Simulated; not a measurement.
**MgF2 (P4_2/mnm): Pb_Mg, q = +1**

How does the lattice of MgF2 (P4_2/mnm) respond to Pb_Mg at charge +1, and which states lie at the filling edge? The model is a cell of 72 host atoms with 1 Mg taken out and 1 Pb put in.

Program: an electronic-structure code. Level of theory: plane-wave PAW DFT, PBEsol; relaxation and single points of a defect supercell at fixed charge in a uniform background. Results are calculated unless marked as measured.

### 1. The structure

The cell holds 72 atoms: 23 Mg, 48 F and 1 Pb. Its edges and angles: a = 9.279 Å, b = 9.279 Å, c = 9.191 Å, α = 90.0°, β = 90.0°, γ = 90.0°. It derives from MgF2 (space group P4_2/mnm). Nearest the centre at fractional (0.500, 0.500, 0.667): Pb68 at 0.00 Å, F15 at 1.99 Å, F71 at 1.99 Å, F28 at 2.00 Å, F54 at 2.00 Å, F34 at 2.00 Å, F48 at 2.00 Å, Mg62 at 3.06 Å. The cell carries charge +1.

Coordinates:

```xyz
72
Lattice="9.2787 0.0000 0.0000 0.0000 9.2787 0.0000 0.0000 0.0000 9.1909" Properties=species:S:1:pos:R:3 pbc="T T T"
Mg    2.3197    2.3197    1.5318
Mg    0.0000    0.0000    0.0000
F     3.2315    3.2315    0.0000
F     3.7276    0.9118    1.5318
F     1.4079    1.4079    0.0000
F     0.9118    3.7276    1.5318
Mg    2.3197    2.3197    4.5955
Mg    0.0000    0.0000    3.0636
F     3.2315    3.2315    3.0636
F     3.7276    0.9118    4.5955
F     1.4079    1.4079    3.0636
F     0.9118    3.7276    4.5955
Mg    2.3197    2.3197    7.6591
Mg    0.0000    0.0000    6.1273
F     3.2315    3.2315    6.1273
F     3.7276    0.9118    7.6591
F     1.4079    1.4079    6.1273
F     0.9118    3.7276    7.6591
Mg    2.3197    6.9591    1.5318
Mg    0.0000    4.6394    0.0000
F     3.2315    7.8709    0.0000
F     3.7276    5.5512    1.5318
F     1.4079    6.0472    0.0000
F     0.9118    8.3669    1.5318
Mg    2.3197    6.9591    4.5955
Mg    0.0000    4.6394    3.0636
F     3.2315    7.8709    3.0636
F     3.7276    5.5512    4.5955
F     1.4079    6.0472    3.0636
F     0.9118    8.3669    4.5955
Mg    2.3197    6.9591    7.6591
Mg    0.0000    4.6394    6.1273
F     3.2315    7.8709    6.1273
F     3.7276    5.5512    7.6591
F     1.4079    6.0472    6.1273
F     0.9118    8.3669    7.6591
Mg    6.9591    2.3197    1.5318
Mg    4.6394    0.0000    0.0000
F     7.8709    3.2315    0.0000
F     8.3669    0.9118    1.5318
F     6.0472    1.4079    0.0000
F     5.5512    3.7276    1.5318
Mg    6.9591    2.3197    4.5955
Mg    4.6394    0.0000    3.0636
F     7.8709    3.2315    3.0636
F     8.3669    0.9118    4.5955
F     6.0472    1.4079    3.0636
F     5.5512    3.7276    4.5955
Mg    6.9591    2.3197    7.6591
Mg    4.6394    0.0000    6.1273
F     7.8709    3.2315    6.1273
F     8.3669    0.9118    7.6591
F     6.0472    1.4079    6.1273
F     5.5512    3.7276    7.6591
Mg    6.9591    6.9591    1.5318
Mg    4.6394    4.6394    0.0000
F     7.8709    7.8709    0.0000
F     8.3669    5.5512    1.5318
F     6.0472    6.0472    0.0000
F     5.5512    8.3669    1.5318
Mg    6.9591    6.9591    4.5955
Mg    4.6394    4.6394    3.0636
F     7.8709    7.8709    3.0636
F     8.3669    5.5512    4.5955
F     6.0472    6.0472    3.0636
F     5.5512    8.3669    4.5955
Mg    6.9591    6.9591    7.6591
Pb    4.6394    4.6394    6.1273
F     7.8709    7.8709    6.1273
F     8.3669    5.5512    7.6591
F     6.0472    6.0472    6.1273
F     5.5512    8.3669    7.6591
```

Screening for the image-charge correction: ε∞ = (2.03, 2.03, 2.06), ε0 = (5.73, 5.73, 4.84), from a response run on this crystal (DFPT, PBEsol) at that run's own cell.

The cell's shortest repeat is 9.2 Å.

Spin is on, and the cell's moment is fixed at 1 μB.

### 2. Relaxation, PBEsol

Each atom starts 0.05 Å or so off its site in a random direction: a symmetric start keeps its symmetry, and would miss off-centre moves and Jahn–Teller distortions. Forces are taken at one point at (¼, ¼, ¼). The cell holds 1 electron fewer than the neutral one, with a uniform background that keeps it neutral on the whole. The electron count is odd, so at least one spin is unpaired; this run locks the moment at 1 μB.

Input file qp1_M1.relax/input.yaml:

```yaml
crystal:
  lattice:
    - [4.63936861, 0.0, 0.0]
    - [0.0, 4.63936861, 0.0]
    - [0.0, 0.0, 3.06364118]
  atoms:
    - { symbol: Mg, position: [0.5, 0.5, 0.5] }
    - { symbol: Mg, position: [0.0, 0.0, 0.0] }
    - { symbol: F, position: [0.69653738, 0.69653738, 0.0] }
    - { symbol: F, position: [0.80346262, 0.19653738, 0.5] }
    - { symbol: F, position: [0.30346262, 0.30346262, 0.0] }
    - { symbol: F, position: [0.19653738, 0.80346262, 0.5] }
  supercell: [2, 2, 3]
  defects: [{ substitution: { at: 67, symbol: Pb } }]
total_charge: 1
basis:
  ecutwfc: 420
  xc_grid: 2
hamiltonian:
  xc: pbesol
  pseudopotentials: { kind: paw, paw: { folder: soft_1 }, xc_functional: pbe }
kpoints:
  mp_grid: { grid: [1, 1, 1], shift: [0.25, 0.25, 0.25] }
magnetization:
  spin_polarized: true
  initial_magnetization: 1
  spin_locking: { lock_magnetization: hard }
scf:
  occupations: { method: fixed }
  max_iter: 80
output:
  forces: true
  charged_corrections: { epsilon: [2.03, 2.03, 2.06], static_epsilon: [5.73, 5.73, 4.84] }
relax:
  f_tol: 0.02
  max_steps: 80
  random_displacement: { amplitude: 0.05, seed: 1843 }
checkpoint:
  write: "../qp1_M1.relax.run"
  compress: false
  write_wavefunctions: true
  write_every: 100000
```

Launch:

```
$ dft run input.yaml --threads 4 --pin off --max-ram 7536MiB --backend cpu --events-out ev --progress --plain --runs-dir out
```

Numbers of over 12 decimals in the logs are rounded to 6 here.

The program printed:

```text
[... repeated set-up lines and file paths are left out, and long positions are rounded to six places ...]
Engine: dft, aarch64-unknown-linux-gnu
Pseudopotentials: kind: paw
Pseudopotential: Mg, paw, valence charge 10, recommended cutoff 420 eV (normal), soft_1/Mg.paw
Pseudopotential: F, paw, valence charge 7, recommended cutoff 420 eV (normal), soft_1/F.paw
Pseudopotential: Pb, paw, valence charge 14, recommended cutoff 420 eV (normal), soft_1/Pb.paw
Functional definition: PBEsol
  exchange = pbesol_x
  correlation = pbesol_c
Crystal: 72 atoms, lattice volume = 791.292 Å³
Basis set: ecut = 420 eV, 15483 PW (Γ), exchange–correlation on 128×128×128 points (8 copies of the dense FFT grid, shifted against one another)
Bands: 362, of which v1, the nominal top of the filled ones, is band 290 counted from 1 (289 counted from 0)
Symmetry: 1 space group operations
k-points: 1
Non-local potential: Mg, projectors of the file, l = 0: 3, l = 1: 2, l = 2: 1
Non-local potential: F, projectors of the file, l = 0: 2, l = 1: 2, l = 2: 1
Non-local potential: Pb, projectors of the file, l = 0: 2, l = 1: 2, l = 2: 2, l = 3: 1
PAW form: soft (Blöchl's): semilocal exchange-correlation on the pseudo side does not see the compensation charge
PAW frozen core: Mg, regenerated for the run's functional, and the local potential with it (the file was generated under x = pbe(κ = 0.804, μ = 0.219515), c = pbe(β = 0.066725))
PAW frozen core: F, regenerated for the run's functional, and the local potential with it (the file was generated under x = pbe(κ = 0.804, μ = 0.219515), c = pbe(β = 0.066725))
PAW frozen core: Pb, regenerated for the run's functional, and the local potential with it (the file was generated under x = pbe(κ = 0.804, μ = 0.219515), c = pbe(β = 0.066725))
PAW one-centre angular grid: Mg, 110 points (default); XC on 64 Gauss nodes
PAW one-centre angular grid: F, 110 points (default); XC on 64 Gauss nodes
PAW one-centre angular grid: Pb, 590 points (default); XC on 64 Gauss nodes
Initial density: superposition of atomic densities (chi_scale 0.1, normalization cell, long waves kept (reshape's long-wave potential 0.12 eV rms))
Starting moments: Σ|m| = 1 μB on 72 of 72 sites
Initial wavefunctions: pseudopotential atomic-orbital guess
Functional: x = pbesol(κ = 0.804, μ = 0.123457), c = pbesol(β = 0.046)
SCF iter   1: F=—  HF=-94297.913056 eV  |F-HF|=—  |Δ(HF+E_count)|=         —  Δρ=5.86e-2 (↑5.61e-2 ↓5.86e-2)  dr2=7.20e1  dr2_m=1.69e-1  M=1.000 μB ∫|m|=1.104 μB  β_m=0.30  ethr=3.10e-3  ⟨swp⟩=5.0  Hψ=2148  notcnv=0  defer=138
preconditioner: auto → Resta (q_TF=auto, 2.590 Å⁻¹)  ε∞=3.0  [insulator: Δε(μ)=1.793 eV  Ē_g=18.651 eV  n_scr=250 (ndim 8)  ℏωp=26.2 eV  f_vac=0.003  ε∞_Penn≈3.0]
spin=Collinear: Resta preconditioning applied to the charge; magnetization (m = ρ↑ − ρ↓) channel mixes plain (no charge-response kernel on spin).
SCF iter   2: F=—  HF=-94281.409634 eV  |F-HF|=—  |Δ(HF+E_count)|=    1.65e1  Δρ=3.56e-2 (↑3.38e-2 ↓3.56e-2)  dr2=3.04e1  dr2_m=1.05e-1  M=1.000 μB ∫|m|=1.126 μB  β_m=0.52  ethr=3.10e-3  ⟨swp⟩=2.5  Hψ=1317  notcnv=0  defer=136
SCF iter   3: F=—  HF=-94272.467664 eV  |F-HF|=—  |Δ(HF+E_count)|=    8.94e0  Δρ=9.48e-3 (↑9.09e-3 ↓9.48e-3)  dr2=3.33e0  dr2_m=1.02e-2  M=1.000 μB ∫|m|=1.142 μB  β_m=0.62  ethr=3.10e-3  ⟨swp⟩=3.0  Hψ=1182  notcnv=0  defer=138
SCF iter   4: F=—  HF=-94271.664658 eV  |F-HF|=—  |Δ(HF+E_count)|=   8.03e-1  Δρ=2.55e-3 (↑2.55e-3 ↓2.47e-3)  dr2=2.13e-1  dr2_m=1.94e-4  M=1.000 μB ∫|m|=1.159 μB  β_m=0.71  ethr=5.75e-4  ⟨swp⟩=3.0  Hψ=1225  notcnv=0  defer=141
SCF iter   5: F=—  HF=-94271.665175 eV  |F-HF|=—  |Δ(HF+E_count)|=   5.17e-4  Δρ=8.50e-4 (↑8.35e-4 ↓8.50e-4)  dr2=1.59e-2  dr2_m=4.42e-5  M=1.000 μB ∫|m|=1.150 μB  β_m=0.84  ethr=3.67e-5  ⟨swp⟩=3.0  Hψ=1177  notcnv=0  defer=141
SCF iter   6: F=—  HF=-94271.676914 eV  |F-HF|=—  |Δ(HF+E_count)|=   1.17e-2  Δρ=6.36e-4 (↑6.09e-4 ↓6.36e-4)  dr2=6.89e-3  dr2_m=1.04e-5  M=1.000 μB ∫|m|=1.150 μB  β_m=0.71  ethr=2.75e-6  ⟨swp⟩=3.0  Hψ=1012  notcnv=0  defer=141
SCF iter   7: F=—  HF=-94271.677994 eV  |F-HF|=—  |Δ(HF+E_count)|=   1.08e-3  Δρ=1.02e-4 (↑1.00e-4 ↓1.02e-4)  dr2=2.03e-4  dr2_m=5.03e-7  M=1.000 μB ∫|m|=1.150 μB  β_m=0.81  ethr=1.19e-6  ⟨swp⟩=2.0  Hψ=1121  notcnv=0  defer=141
SCF iter   8: F=—  HF=-94271.678203 eV  |F-HF|=—  |Δ(HF+E_count)|=   2.10e-4  Δρ=5.03e-5 (↑5.03e-5 ↓5.03e-5)  dr2=4.65e-5  dr2_m=3.55e-8  M=1.000 μB ∫|m|=1.150 μB  β_m=0.76  ethr=3.51e-8  ⟨swp⟩=3.0  Hψ=1327  notcnv=0  defer=141
SCF iter   9: F=-94271.678214 eV  HF=-94271.678215 eV  |F-HF|=1.13e-6  |Δ(HF+E_count)|=   1.20e-5  Δρ=1.60e-5 (↑1.56e-5 ↓1.60e-5)  dr2=4.77e-6  dr2_m=7.31e-9  M=1.000 μB ∫|m|=1.150 μB  ethr=1.73e-9  ⟨swp⟩=3.0  Hψ=2584  notcnv=0
SCF 1 converged in 9 iterations: F = -94271.678214 eV  dr2 = 4.77e-6
  greatest PAW one-centre occupation: 1.000 electrons in one spin orbital (limit 2), on the Mg atom at site 55 (counted from 0), in its partial waves of l = 0
relax step   1: F+E_penalty+E_count = -94271.67821412 eV  Δ(F+E_penalty+E_count) = +0.000e0 eV  max|allowed force component| = 4.631e0 eV/Å  Δτ_max = 0.0000 Å  (9 SCF iters, dr2 threshold 1.00e-5 eV, accepted)
[... the SCF cycles and remarks between the steps are left out from here to the last step ...]
relax step   2: F+E_penalty+E_count = -94274.45581864 eV  Δ(F+E_penalty+E_count) = -2.778e0 eV  max|allowed force component| = 9.881e-1 eV/Å  Δτ_max = 0.1737 Å  (6 SCF iters, dr2 threshold 1.00e-4 eV, accepted)
relax step   3: F+E_penalty+E_count = -94275.01377359 eV  Δ(F+E_penalty+E_count) = -5.580e-1 eV  max|allowed force component| = 1.629e-1 eV/Å  Δτ_max = 0.0966 Å  (6 SCF iters, dr2 threshold 6.10e-5 eV, accepted)
relax step   4: F+E_penalty+E_count = -94275.03160817 eV  Δ(F+E_penalty+E_count) = -1.783e-2 eV  max|allowed force component| = 4.052e-2 eV/Å  Δτ_max = 0.0220 Å  (6 SCF iters, dr2 threshold 1.66e-6 eV, accepted)
SCF iter   1: F=—  HF=-94275.032034 eV  |F-HF|=—  |Δ(HF+E_count)|=         —  Δρ=5.85e-4 (↑5.15e-4 ↓5.85e-4)  dr2=4.12e-3  dr2_m=9.94e-5  M=1.000 μB ∫|m|=1.161 μB  β_m=0.30  ethr=5.51e-6  ⟨swp⟩=5.0  Hψ=1533  notcnv=0  defer=141
SCF iter   2: F=—  HF=-94275.031619 eV  |F-HF|=—  |Δ(HF+E_count)|=   4.16e-4  Δρ=4.12e-4 (↑3.67e-4 ↓4.12e-4)  dr2=2.08e-3  dr2_m=4.96e-5  M=1.000 μB ∫|m|=1.161 μB  β_m=0.65  ethr=7.12e-7  ⟨swp⟩=1.0  Hψ=774  notcnv=0  defer=141
SCF iter   3: F=—  HF=-94275.031294 eV  |F-HF|=—  |Δ(HF+E_count)|=   3.25e-4  Δρ=5.66e-5 (↑4.66e-5 ↓5.66e-5)  dr2=5.09e-5  dr2_m=5.48e-7  M=1.000 μB ∫|m|=1.161 μB  β_m=0.61  ethr=3.59e-7  ⟨swp⟩=2.0  Hψ=1165  notcnv=0  defer=141
SCF iter   4: F=—  HF=-94275.033147 eV  |F-HF|=—  |Δ(HF+E_count)|=   1.85e-3  Δρ=2.00e-5 (↑1.68e-5 ↓2.00e-5)  dr2=5.26e-6  dr2_m=8.62e-8  M=1.000 μB ∫|m|=1.161 μB  β_m=0.68  ethr=8.78e-9  ⟨swp⟩=2.5  Hψ=1050  notcnv=0  defer=130
SCF iter   5: F=—  HF=-94275.033149 eV  |F-HF|=—  |Δ(HF+E_count)|=   1.99e-6  Δρ=5.62e-6 (↑5.42e-6 ↓5.62e-6)  dr2=5.03e-7  dr2_m=4.87e-9  M=1.000 μB ∫|m|=1.161 μB  β_m=0.74  ethr=9.08e-10  ⟨swp⟩=2.0  Hψ=1099  notcnv=0  defer=130
SCF iter   6: F=—  HF=-94275.033150 eV  |F-HF|=—  |Δ(HF+E_count)|=   2.35e-7  Δρ=2.67e-6 (↑2.43e-6 ↓2.67e-6)  dr2=1.32e-7  dr2_m=7.71e-10  M=1.000 μB ∫|m|=1.161 μB  β_m=0.67  ethr=1.73e-11  ⟨swp⟩=4.0  Hψ=2281  notcnv=0
SCF iter   7: F=-94275.033150 eV  HF=-94275.033150 eV  |F-HF|=2.44e-9  |Δ(HF+E_count)|=   1.10e-8  Δρ=5.97e-7 (↑5.14e-7 ↓5.97e-7)  dr2=9.00e-9  dr2_m=7.72e-11  M=1.000 μB ∫|m|=1.161 μB  ethr=1.73e-11  ⟨swp⟩=3.5  Hψ=1906  notcnv=0
SCF 5 converged in 7 iterations: F = -94275.033150 eV  dr2 = 9.00e-9
relax step   5: F+E_penalty+E_count = -94275.03314968 eV  Δ(F+E_penalty+E_count) = -1.542e-3 eV  max|allowed force component| = 3.065e-3 eV/Å  Δτ_max = 0.0090 Å  (7 SCF iters, accepted)
NSCF: frozen V_eff on 1 k-points
the band table was solved once a step of the walk had ended and its energy, with any forces and stress, was formed, with the checks that follow a solve (3044 applications of the Hamiltonian). They found nothing against the state; [...]
SCF converged after 7 iterations
Stability checked in part: among states of this total moment the steps that led to this state did not find it unstable. No probe was made; neither looks for a lower state of another moment (fixed_total_moment; see scf.lower_state_search)
Magnetization: 1.0000 μB (290.0000 up, 289.0000 down)
Absolute magnetization: 1.0628 μB (∫|ρ↑−ρ↓|, with the PAW one-centre terms)
Spin contamination: 0.0005 ħ² per cell (⟨S²⟩ above its minimum at these occupations)
Per-site moments (μB) at R_I (Å): [(1.1175948246383923e-5, 0.818898), (3.574344681280191e-6, 0.812014), (0.000420021, 0.824177), [... 69 left out ...]
Free energy (F): -94275.033150 eV
Harris-Foulkes:  -94275.033150 eV  (|F-HF|=2.44e-9)
Internal energy: -94275.033150 eV  (E = F + TS)
E sigma→0 (E₀):  -94275.033150 eV
Fermi energy:    4.205482 (↑ 4.205482, ↓ 2.502967) eV
--- Per-component energies (eV) ---
  E_band       = -9478.104467
  E_kinetic    = 11467.048415
  E_local      = -65442.866842  (includes V_loc(G=0)·N_el)
  E_nonlocal   = 9003.548476
  E_hartree    = 22947.285563
  E_xc         = -4476.817189
  E_vxc        = -5657.039867  (∫ρ·V_xc dr)
  E_paw        = -26430.628651  (= ΣΔE_a)
  E_vpaw       = -4743.395594  (= ΣTr[D̂ρ^β])
  E_aug_tail   = 0.029162  (compensation charges beyond the density's cutoff)
  E_ewald      = -41346.085335
  E_core_change = 3.453251  (= ΣΔE_core)
  E_smearing   = -0.000000  (= −TS)
  E_closure    = -0.000000  (closes the sum)
  E_deformation_potential = 13.149121  (in the stress; not in F)
  Σ components = -94275.033150   (vs F -94275.033150, Δ=0.00e0)
--- Forces (eV/Å), atoms counted from 1 ---
  atom   1  Mg     0.00136015     0.00033969     0.00091011
  atom   2  Mg     0.00012394    -0.00039941    -0.00108898
  [... 12 atoms left out ...]
  atom  15  F      0.00297753     0.00294168    -0.00060428
  [... 12 atoms left out ...]
  atom  28  F     -0.00220642     0.00207549    -0.00084853
  [... 5 atoms left out ...]
  atom  34  F     -0.00216959     0.00119356     0.00015316
  atom  35  F      0.00027413     0.00015615    -0.00018653
  [... 12 atoms left out ...]
  atom  48  F      0.00198193    -0.00144909    -0.00104449
  [... 5 atoms left out ...]
  atom  54  F      0.00174144    -0.00197877     0.00068877
  [... 1 atom left out ...]
  atom  56  Mg    -0.00023097     0.00106009    -0.00261383
  [... 5 atoms left out ...]
  atom  62  Mg    -0.00107127    -0.00067451     0.00205348
  [... 5 atoms left out ...]
  atom  68  Pb     0.00052329    -0.00077038    -0.00052429
  [... 2 atoms left out ...]
  atom  71  F     -0.00306546    -0.00143593     0.00000588
  [... 1 atom left out ...]
  max |Σ_I F_I| component: 2.66e-5 eV/Å
--- Charged-cell corrections in eV (Makov–Payne, q = +1.000 e, ε = [5.730, 5.730, 4.840]) ---
  F (periodic)     = -94275.033150  (uncorrected; the corrections below are reported, never added to it)
  E_corr1          = +0.406973  (monopole, q²α_M/2ε̄L, of the cell on which ε is isotropic)
  F Makov-Payne    = -94274.626177  (F + E_corr1; no measured alignment; for a localised charge, not one spread in a band: unchecked)
  no potential alignment in this run, which stands beside a crystal: run the host's input off dft write-host-input, and read the two finished runs by dft place-levels (neither reads a slab, a wire or a sheet, whose cell leaves a vacuum)
--- Band table (eV) ---
  k-point 0 ↑: bands = ["-68.0096", "-68.0069", "-67.8722", "-67.8719", [... 354 left out ...] "18.1405", "18.1985", "18.2069", "18.2902"]
  k-point 0 ↓: bands = ["-68.0098", "-68.0070", "-67.8719", "-67.8717", [... 354 left out ...] "18.1485", "18.2015", "18.2157", "18.2986"]
--- Relaxed structure (5 steps of the walk, 5 accepted, 0 SCFs on fresh bases) ---
  F+E_penalty+E_count = -94275.03314968 eV   max|allowed force component| = 3.065e-3 eV/Å
  atoms:
    - { symbol: Mg, position: [0.251136, 0.251289, 0.166411] }
    - { symbol: Mg, position: [-0.000157, 4.8261210843030254e-5, 0.002658] }
    [... 12 atoms left out ...]
    - { symbol: F, position: [0.333968, 0.334013, 0.666439] }
    [... 12 atoms left out ...]
    - { symbol: F, position: [0.394869, 0.605117, 0.477614] }
    [... 5 atoms left out ...]
    - { symbol: F, position: [0.394923, 0.605182, 0.855312] }
    - { symbol: F, position: [0.158193, 0.648152, 0.666467] }
    [... 12 atoms left out ...]
    - { symbol: F, position: [0.604681, 0.395090, 0.478023] }
    [... 5 atoms left out ...]
    - { symbol: F, position: [0.604726, 0.395129, 0.854883] }
    [... 1 atom left out ...]
    - { symbol: Mg, position: [0.499902, 0.499967, 0.010784] }
    [... 5 atoms left out ...]
    - { symbol: Mg, position: [0.499945, 0.500000, 0.322131] }
    [... 5 atoms left out ...]
    - { symbol: Pb, position: [0.499533, 0.500325, 0.666462] }
    [... 2 atoms left out ...]
    - { symbol: F, position: [0.665999, 0.665733, 0.666422] }
    [... 1 atom left out ...]
```

It took 2.6 min on 4 threads of Arm Neoverse V1, shared host; peak memory 3.2 GiB.

Step by step:

```tsv
step	energy less that of the first step (eV)	largest force component (eV/Å)
1	0.0000	4.6307
2	-2.7776	0.9881
3	-3.3356	0.1629
4	-3.3534	0.0405
5	-3.3549	0.0031
```

The atoms that moved most (Å, from the sites as typed, ahead of the random displacement, the mean shift of all atoms taken out):

```tsv
atom	dx	dy	dz	length
F34	-0.062	0.064	0.204	0.223
F28	-0.062	0.063	-0.204	0.222
F54	0.061	-0.062	0.200	0.218
F48	0.061	-0.062	-0.200	0.218
F15	-0.131	-0.133	0.000	0.187
F71	0.134	0.130	0.000	0.186
Mg13	-0.083	-0.084	0.050	0.128
Mg61	0.084	0.083	-0.050	0.128
```

The largest force component ends at 0.0031 eV/Å, within the tolerance of 0.02 eV/Å. The energy fell by 3.35 eV, counted from the randomly displaced start.

Neighbours of Pb68 at the end:

```tsv
atom	distance (Å)
F71	2.177
F15	2.177
F28	2.214
F34	2.214
F54	2.215
F48	2.215
Mg56	3.165
Mg62	3.165
```

(Part 1 of 2 ends here.)

[Logs are printed without paths, hosts, clocks, repeated set-up lines and the standing remarks that a program may print on its own settings, such as how far it seeks lower states.]

[Hosts, paths, dates, database ids (printed as entryN), source tags and the programs' standing remarks are cut or masked in the printed files.]

[A defect's name tells the site on which it was built; relaxed atoms can leave that site.]

[For some hosts the program warned that the k-mesh of the response run may be too coarse for force constants and the static dielectric constant; such warnings are not shown here.]
